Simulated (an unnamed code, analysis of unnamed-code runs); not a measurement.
# V_O (site 1) in monolayer Li2TeO3: energy, spin and levels, part 3 of 3

We look for the structure, spin, formation energy and gap states of neutral V_O (site 1) in monolayer Li2TeO3. Model: a cell of 72 host atoms with 1 O taken out.

unnamed code; plane-wave PAW DFT, PBE; supercells relaxed in a periodic cell with vacuum, the primitive cell and the final single points with the Coulomb interaction cut along the normal.

So far, gap on the k-mesh (eV): step 4 (band edges against the vacuum level) 3.97.

## (6) Energies and states on the vacuum scale

Level of this step: plane-wave PAW DFT, PBE, Coulomb cut-off along the normal; single point of a defect in a monolayer on the structure relaxed with PBE (unnamed code).

Single points with the cut-off give energies without the images along the normal, and levels against the vacuum; the images in the plane remain.

The cell differs from the one that the last finished run ended in (c 18.000 → 36.000 Å).

File q0.point.pbe/input.yaml:

```yaml
crystal:
  lattice:
    - [10.90684759, -0.16160269, 0.0]
    - [-7.42849669, 13.95154844, 0.0]
    - [0.0, 0.0, 36.0]
  atoms:
    - { symbol: Li, position: [-0.00020498, 0.00042726, 0.52631315] }
    - { symbol: Li, position: [6.132e-05, 0.20856921, 0.47542323] }
[... 12 atom lines left out ...]
    - { symbol: Li, position: [0.30300772, 0.43183194, 0.5236062] }
[... 34 atom lines left out ...]
    - { symbol: Li, position: [0.49715955, 0.54087011, 0.46682476] }
[... 2 atom lines left out ...]
    - { symbol: Te, position: [0.645564, 0.55225553, 0.55901988] }
[... 3 atom lines left out ...]
    - { symbol: O, position: [0.8045692, 0.64379214, 0.52942489] }
[... 2 atom lines left out ...]
    - { symbol: Li, position: [0.5047196, 0.67810807, 0.52436329] }
[... 8 atom lines left out ...]
    - { symbol: O, position: [0.50869623, 0.66664897, 0.46986664] }
[... 1 atom line left out ...]
    - { symbol: O, position: [0.65606178, 0.87390865, 0.4527219] }
  periodic: [true, true, false]
basis:
  ecutwfc: 420
  xc_grid: 2
hamiltonian:
  xc: pbe
kpoints:
  mp_grid: { grid: [2, 1, 1] }
scf:
  occupations: { method: fixed }
  max_iter: 80
output:
  forces: true
  eigenvalues: true
  eigenstates: { localisation: true }
  populations: true
  band_densities: [{ bands: [v1, v1] }, { bands: [c1, c1] }]
  write_density: true
  write_potential: true
  volumetric_format: npy
checkpoint:
  write: "../q0.point.pbe.run"
  compress: false
  write_wavefunctions: false
  write_every: 100000
```

Command:

```console
dft run input.yaml --threads 4 --pin off --max-ram 10362MiB --backend cpu --events-out ev --progress --plain --runs-dir out
```

Numbers of over 12 decimals in the logs are rounded to 6 here.

Output:

```text
[...]
Crystal: 71 atoms, lattice volume = 5434.810 Å³
Basis set: ecut = 420 eV, 106259 PW (Γ), exchange–correlation on 150×216×486 points (8 copies of the dense FFT grid, shifted against one another)
Bands: 308, of which v1, the nominal top of the filled ones, is band 237 counted from 1 (236 counted from 0)
Symmetry: 1 space group operations
[...]
k-points: 2
[...]
SCF iter   1: F=—  HF=-108561.984739 eV  |F-HF|=—  |Δ(HF+E_count)|=         —  Δρ=2.14e-3  dr2=7.44e-1  ethr=1.77e-3  ⟨swp⟩=6.0  Hψ=2422  notcnv=0  defer=137
[...]
SCF iter  11: F=-108561.698841 eV  HF=-108561.698841 eV  |F-HF|=1.04e-8  |Δ(HF+E_count)|=   3.98e-8  Δρ=6.33e-7  dr2=1.53e-8  ethr=2.11e-11  ⟨swp⟩=32.0  Hψ=6665  notcnv=0
SCF 1 converged in 11 iterations: F = -108561.698841 eV  dr2 = 1.53e-8
[...]
SCF converged after 11 iterations
the last check of whether an eigenvalue changes by more than its tolerance under the output density was not made (no_room)
Free energy (F): -108561.698841 eV
[...]
Internal energy: -108561.698841 eV  (E = F + TS)
E sigma→0 (E₀):  -108561.698841 eV
Fermi energy:    -3.372360 eV
[...]
--- Forces (eV/Å), atoms counted from 1 ---
  atom   1  Li    -0.00158512    -0.00403385     0.01273259
  atom   2  Li    -0.00268704    -0.00210646     0.01346323
  [... 6 atoms left out ...]
  atom   9  O      0.00276989     0.01388917    -0.02156117
  [... 5 atoms left out ...]
  atom  15  Li     0.00006702    -0.00642715     0.00933175
  [... 4 atoms left out ...]
  atom  20  O     -0.00237306    -0.00008777    -0.01239705
  atom  21  O     -0.00235224    -0.00482175    -0.01302064
  [... 28 atoms left out ...]
  atom  50  Li    -0.00065395     0.00640534     0.00872765
  [... 2 atoms left out ...]
  atom  53  Te     0.00216536    -0.00513259    -0.00651273
  [... 1 atom left out ...]
  atom  55  O     -0.00098200    -0.00144021    -0.01751481
  [... 1 atom left out ...]
  atom  57  O      0.00314647    -0.00247312    -0.01138162
  [... 2 atoms left out ...]
  atom  60  Li    -0.00119990     0.00881633     0.01061252
  [... 8 atoms left out ...]
  atom  69  O      0.00496459    -0.00282529    -0.01968682
  [... 2 atoms left out ...]
  max |Σ_I F_I| component: 1.47e-4 eV/Å
--- Band table (eV) ---
[...]
° read free of the cell's end (the report's vacuum.weakly_bound_levels)
[...]
--- Löwdin populations: 71 sites ---
  site symbol       q [e]
     0     Li      2.2733
     1     Li      2.2748
  [... 6 atoms left out ...]
     8      O      6.9995
  [... 5 atoms left out ...]
    14     Li      2.2991
  [... 4 atoms left out ...]
    19      O      7.0089
    20      O      7.0013
  [... 28 atoms left out ...]
    49     Li      2.2725
  [... 2 atoms left out ...]
    52     Te     15.1234
  [... 1 atom left out ...]
    54      O      6.9947
  [... 1 atom left out ...]
    56      O      7.0190
  [... 2 atoms left out ...]
    59     Li      2.2887
  [... 8 atoms left out ...]
    68      O      7.0096
  [... 2 atoms left out ...]
  spilling = 0.008701 (of n_electrons = 474.000000)
--- Band densities, each state counted as filled ---
  window                                       electrons  max residual (eV)  cut levels
  bands: [v1, v1]                               2.000000             3.0e-9           0
  bands: [c1, c1]                               2.000000             9.6e-5           0
```

Run time: 2.9 min. Hardware: 4 threads of Arm Neoverse V2, shared host; peak memory 8.9 GiB; 11 min of CPU time.

With the cut-off the largest force on the relaxed structure is 0.031 eV/Å, so the structure stays at rest.

States next to the filling edge at the first k-point, on the run's own zero (eigenstates.tsv). The participation number counts the atoms that a state is spread over, of 71; bands count from 0.

```tsv
spin	band	energy (eV)	occupation	participation	largest share on	share
both	231	-5.810	2.00	23.1	O57	0.14
both	232	-5.760	2.00	24.5	O66	0.08
both	233	-5.699	2.00	23.4	O55	0.11
both	234	-5.579	2.00	5.7	O55	0.35
both	235	-5.521	2.00	30.6	O55	0.11
both	236	-3.375	2.00	3.2	Te53	0.50
both	237	-1.567	0.00	22.7	Te18	0.14
both	238	-1.381	0.00	19.7	Te18	0.16
both	239	-1.339	0.00	21.7	Te65	0.15
both	240	-1.286	0.00	25.7	Te18	0.08
both	241	-1.232	0.00	18.5	Te6	0.14
```

Under PBE at the first k-point of a 2×1×1 Γ-centred mesh, the highest filled state is spread over 3 of 71 atoms, and the lowest empty one, 1.81 eV above it, is spread over 23 of 71 atoms.

Valence electrons by atom (Löwdin), nearest atoms first, with the excess over far atoms of the same element, which can also hold differences between inequivalent host sites (the log counts sites from 0):

```tsv
atom	distance from the centre (Å)	electrons	excess
Te53	1.77	15.123	0.976
Li15	2.09	2.299	0.025
Li60	2.14	2.289	0.014
Li50	2.31	2.273	-0.002
O57	2.85	7.019	0.036
O69	2.92	7.010	0.026
O55	2.94	6.995	0.011
O20	2.99	7.009	0.025
```

Smooth density of the highest filled band in the ca plane at fractional y = 0.544, through the centre, with atoms of Li and Te and O within 0.45 Å of it.

Ten steps, logarithmic in the rise over the least value, from '0' (0.00 Å⁻³) to '9' (0.21 Å⁻³), each cell a mean:
```
00000000000000000000000000000000000000000000
00000000000000000000000000000000000000000000
00000000000000000000000000000000000000000000
00000000000000000000000000011100000000000000
00000000000000000000000001333221000000000000
00000000000000000000000025666432100000000000
00000000000000000000000047898653210000000000
00000000000001000000135446899754210000000000
00000000000000110012468876699754210000000000
00000000000000000124579986467643210000000000
00000000000000000134679997324332100000000000
00000000000000010134567886410111000000000000
00000000000000000124556665310000000000000000
00000000000000000023345543210000000000000000
00000000000000000011233332100000000000000000
00000000000000000000111111000000000000000000
00000000000000000000000000000000000000000000
00000000000000000000000000000000000000000000
00000000000000000000000000000000000000000000
00000000000000010000000000000000000000000000
00000000000000000000000000000000000000000000
00000000000000000000000000000000000000000000
00000000000000000000000000000000000000000000
00000000000000000000000000000000000000000000
```
Columns run along c (16.0 Å, from fractional 0.31 to 0.75 of the cell), rows up along a (10.9 Å). Atoms in or near the plane, at fractional coordinates: Li at (0.47, 0.00), Te at (0.56, 0.16), O at (0.53, 0.01), O at (0.45, 0.16), Li at (0.47, 0.50), Te at (0.56, 0.65), O at (0.45, 0.66).

Smooth density of the lowest empty band in the ca plane at fractional y = 0.544, through the centre, with atoms of Li and Te and O within 0.45 Å of it.

Values in units of 1e-2 Å⁻³, 13 rows by 16 columns, each cell a mean:
```
0.0 0.0 0.0 0.1 0.0 0.0 0.1 0.1 0.1 0.0 0.0 0.0 0.0 0.0 0.0 0.0
0.0 0.0 0.0 0.1 0.1 0.0 0.0 0.0 0.0 0.0 0.0 0.0 0.0 0.0 0.0 0.0
0.0 0.0 0.0 0.1 0.1 0.0 0.0 0.0 0.0 0.0 0.0 0.0 0.0 0.0 0.0 0.0
0.0 0.0 0.0 0.0 0.0 0.4 0.0 0.0 0.0 0.1 0.2 0.0 0.0 0.0 0.0 0.0
0.0 0.0 0.0 0.0 0.1 0.8 0.0 0.0 0.2 0.1 0.2 0.1 0.0 0.0 0.0 0.0
0.0 0.0 0.1 0.2 0.1 0.1 0.0 0.0 0.2 0.1 0.1 0.0 0.0 0.0 0.0 0.0
0.0 0.0 0.2 0.4 0.3 0.1 0.1 0.1 0.0 0.0 0.0 0.0 0.0 0.0 0.0 0.0
0.0 0.1 0.3 0.7 0.8 0.2 0.2 0.2 0.0 0.0 0.0 0.0 0.0 0.0 0.0 0.0
0.0 0.1 0.3 1.0 1.4 0.3 0.1 0.1 0.0 0.0 0.0 0.0 0.0 0.0 0.0 0.0
0.0 0.0 0.1 0.6 0.7 0.3 0.0 0.0 0.0 0.1 0.1 0.0 0.0 0.0 0.0 0.0
0.0 0.0 0.0 0.1 0.2 4.4 0.0 0.0 0.0 0.1 0.0 0.0 0.0 0.0 0.0 0.0
0.0 0.0 0.0 0.0 0.3 2.9 0.1 0.0 0.0 0.3 0.2 0.0 0.0 0.0 0.0 0.0
0.0 0.0 0.0 0.0 0.0 0.2 0.0 0.1 0.3 0.2 0.2 0.0 0.0 0.0 0.0 0.0
```
Columns run along c (16.0 Å, from fractional 0.31 to 0.75 of the cell), rows up along a (10.9 Å). Atoms in or near the plane, at fractional coordinates: Li at (0.47, 0.00), Te at (0.56, 0.16), O at (0.53, 0.01), O at (0.45, 0.16), Li at (0.47, 0.50), Te at (0.56, 0.65), O at (0.45, 0.66).

Electrostatic potential energy in the ca plane at fractional y = 0.544, through the centre, with atoms of Li and Te and O within 0.45 Å of it. With pseudopotentials it is smooth inside the atoms' cores, unlike the true potential.

Ten even steps from '0' (-26 eV) to '9' (1 eV), each cell a mean:
```
99999999999999840048720179999999999999999999
99999999999999986688987999999999999999999999
99999999999999999999999999999999999999999999
99999999999999999999999999999999999999999999
99999999999999999999999999999999999999999999
99999999999999999999999877789999999999999999
99999999999985359999997411258999999999999999
99999999999960006999984279726999999999999999
99999999999960007999983499925999999999999999
99999999999996568899985268516999999999999999
99999999999998743589998632368999999999999999
99999999999998400168999988889999999999999999
99999999999998510278999999999999999999999999
99999999999998866789999999999999999999999999
99999999999999999999999999999999999999999999
99999999999999999999999999999999999999999999
99999999999999999999999988889999999999999999
99999999999998899999998765578999999999999999
99999999999986358999987212137899999999999999
99999999999970005999984189814899999999999999
99999999999981005999983299924899999999999999
99999999999997458899985135316899999999999999
99999999999999863368830023468999999999999999
99999999999999830027600048889999999999999999
```
Columns run along c (16.0 Å, from fractional 0.31 to 0.75 of the cell; values clipped at the 3rd and 97th percentile), rows up along a (10.9 Å). Atoms in or near the plane, at fractional coordinates: Li at (0.47, 0.00), Te at (0.56, 0.16), O at (0.53, 0.01), O at (0.45, 0.16), Li at (0.47, 0.50), Te at (0.56, 0.65), O at (0.45, 0.66).

Formation energy from total energies, with O (O2 molecule) as references:

```tsv
total moment (μB)	formation energy (eV)
0	3.55
2	5.30
```

Levels in the gap that spread over about a quarter of the atoms at most (wider ones, and those within about 0.1 eV of an edge, are left out):

```tsv
spin	occupation	above the perfect sheet's valence top (eV)	atoms it spreads over
both	2.00	2.02	3.2
```

## (7) Summary of results

| Property | Result |
| --- | --- |
| valence top of the perfect sheet below vacuum | 5.39 eV |
| gap of the perfect sheet (PBE) | 3.97 eV |
| largest displacement, common shift taken out | 0.28 Å |
| atoms nearest to the centre | Te 1.77, Li 2.09, Li 2.14, Li 2.31, O 2.85, O 2.92, O 2.94 Å |
| formation energy, elements as references (PBE) | 3.55 eV |
| moment of the lowest state among those obtained | 0 μB |
| levels over 0.1 eV inside the gap, on about a quarter of the atoms or fewer | 1 |
| further levels over 0.1 eV inside the gap, spread wider | 1 |

In words: Under PBE the neutral defect costs 3.55 eV against the perfect sheet and the elements' reference phases, lowest with the moment held at 0 μB; the state with 2 μB lies 1.74 eV higher. 1 localised Kohn–Sham level lies inside the gap, counting those on about a quarter of the atoms or fewer and clear of the band edges; the highest filled one is 2.02 eV above the valence top. 1 more level lies inside the gap, spread over more atoms. Limits: the images lie 10.9 Å apart in the plane; semilocal functionals make the gap too small and spread bound carriers; Kohn–Sham levels are not transition levels, and excitons, strong in sheets, are left out; spin–orbit coupling, which matters for the heavy atoms here, is left out; the binding of the gas molecule that sets a chemical potential is uncorrected; a free-standing sheet, no substrate.

[Logs are printed without paths, hosts, clocks, repeated set-up lines and the standing remarks that a program may print on its own settings, such as how far it seeks lower states.]

[Hosts, paths, dates, database ids (printed as entryN), source tags and the programs' standing remarks are cut or masked in the printed files.]

[Maps of the electrostatic potential energy from the unnamed code leave out the sawtooth potential of an applied field or a dipole correction, so their vacuum need not be flat.]
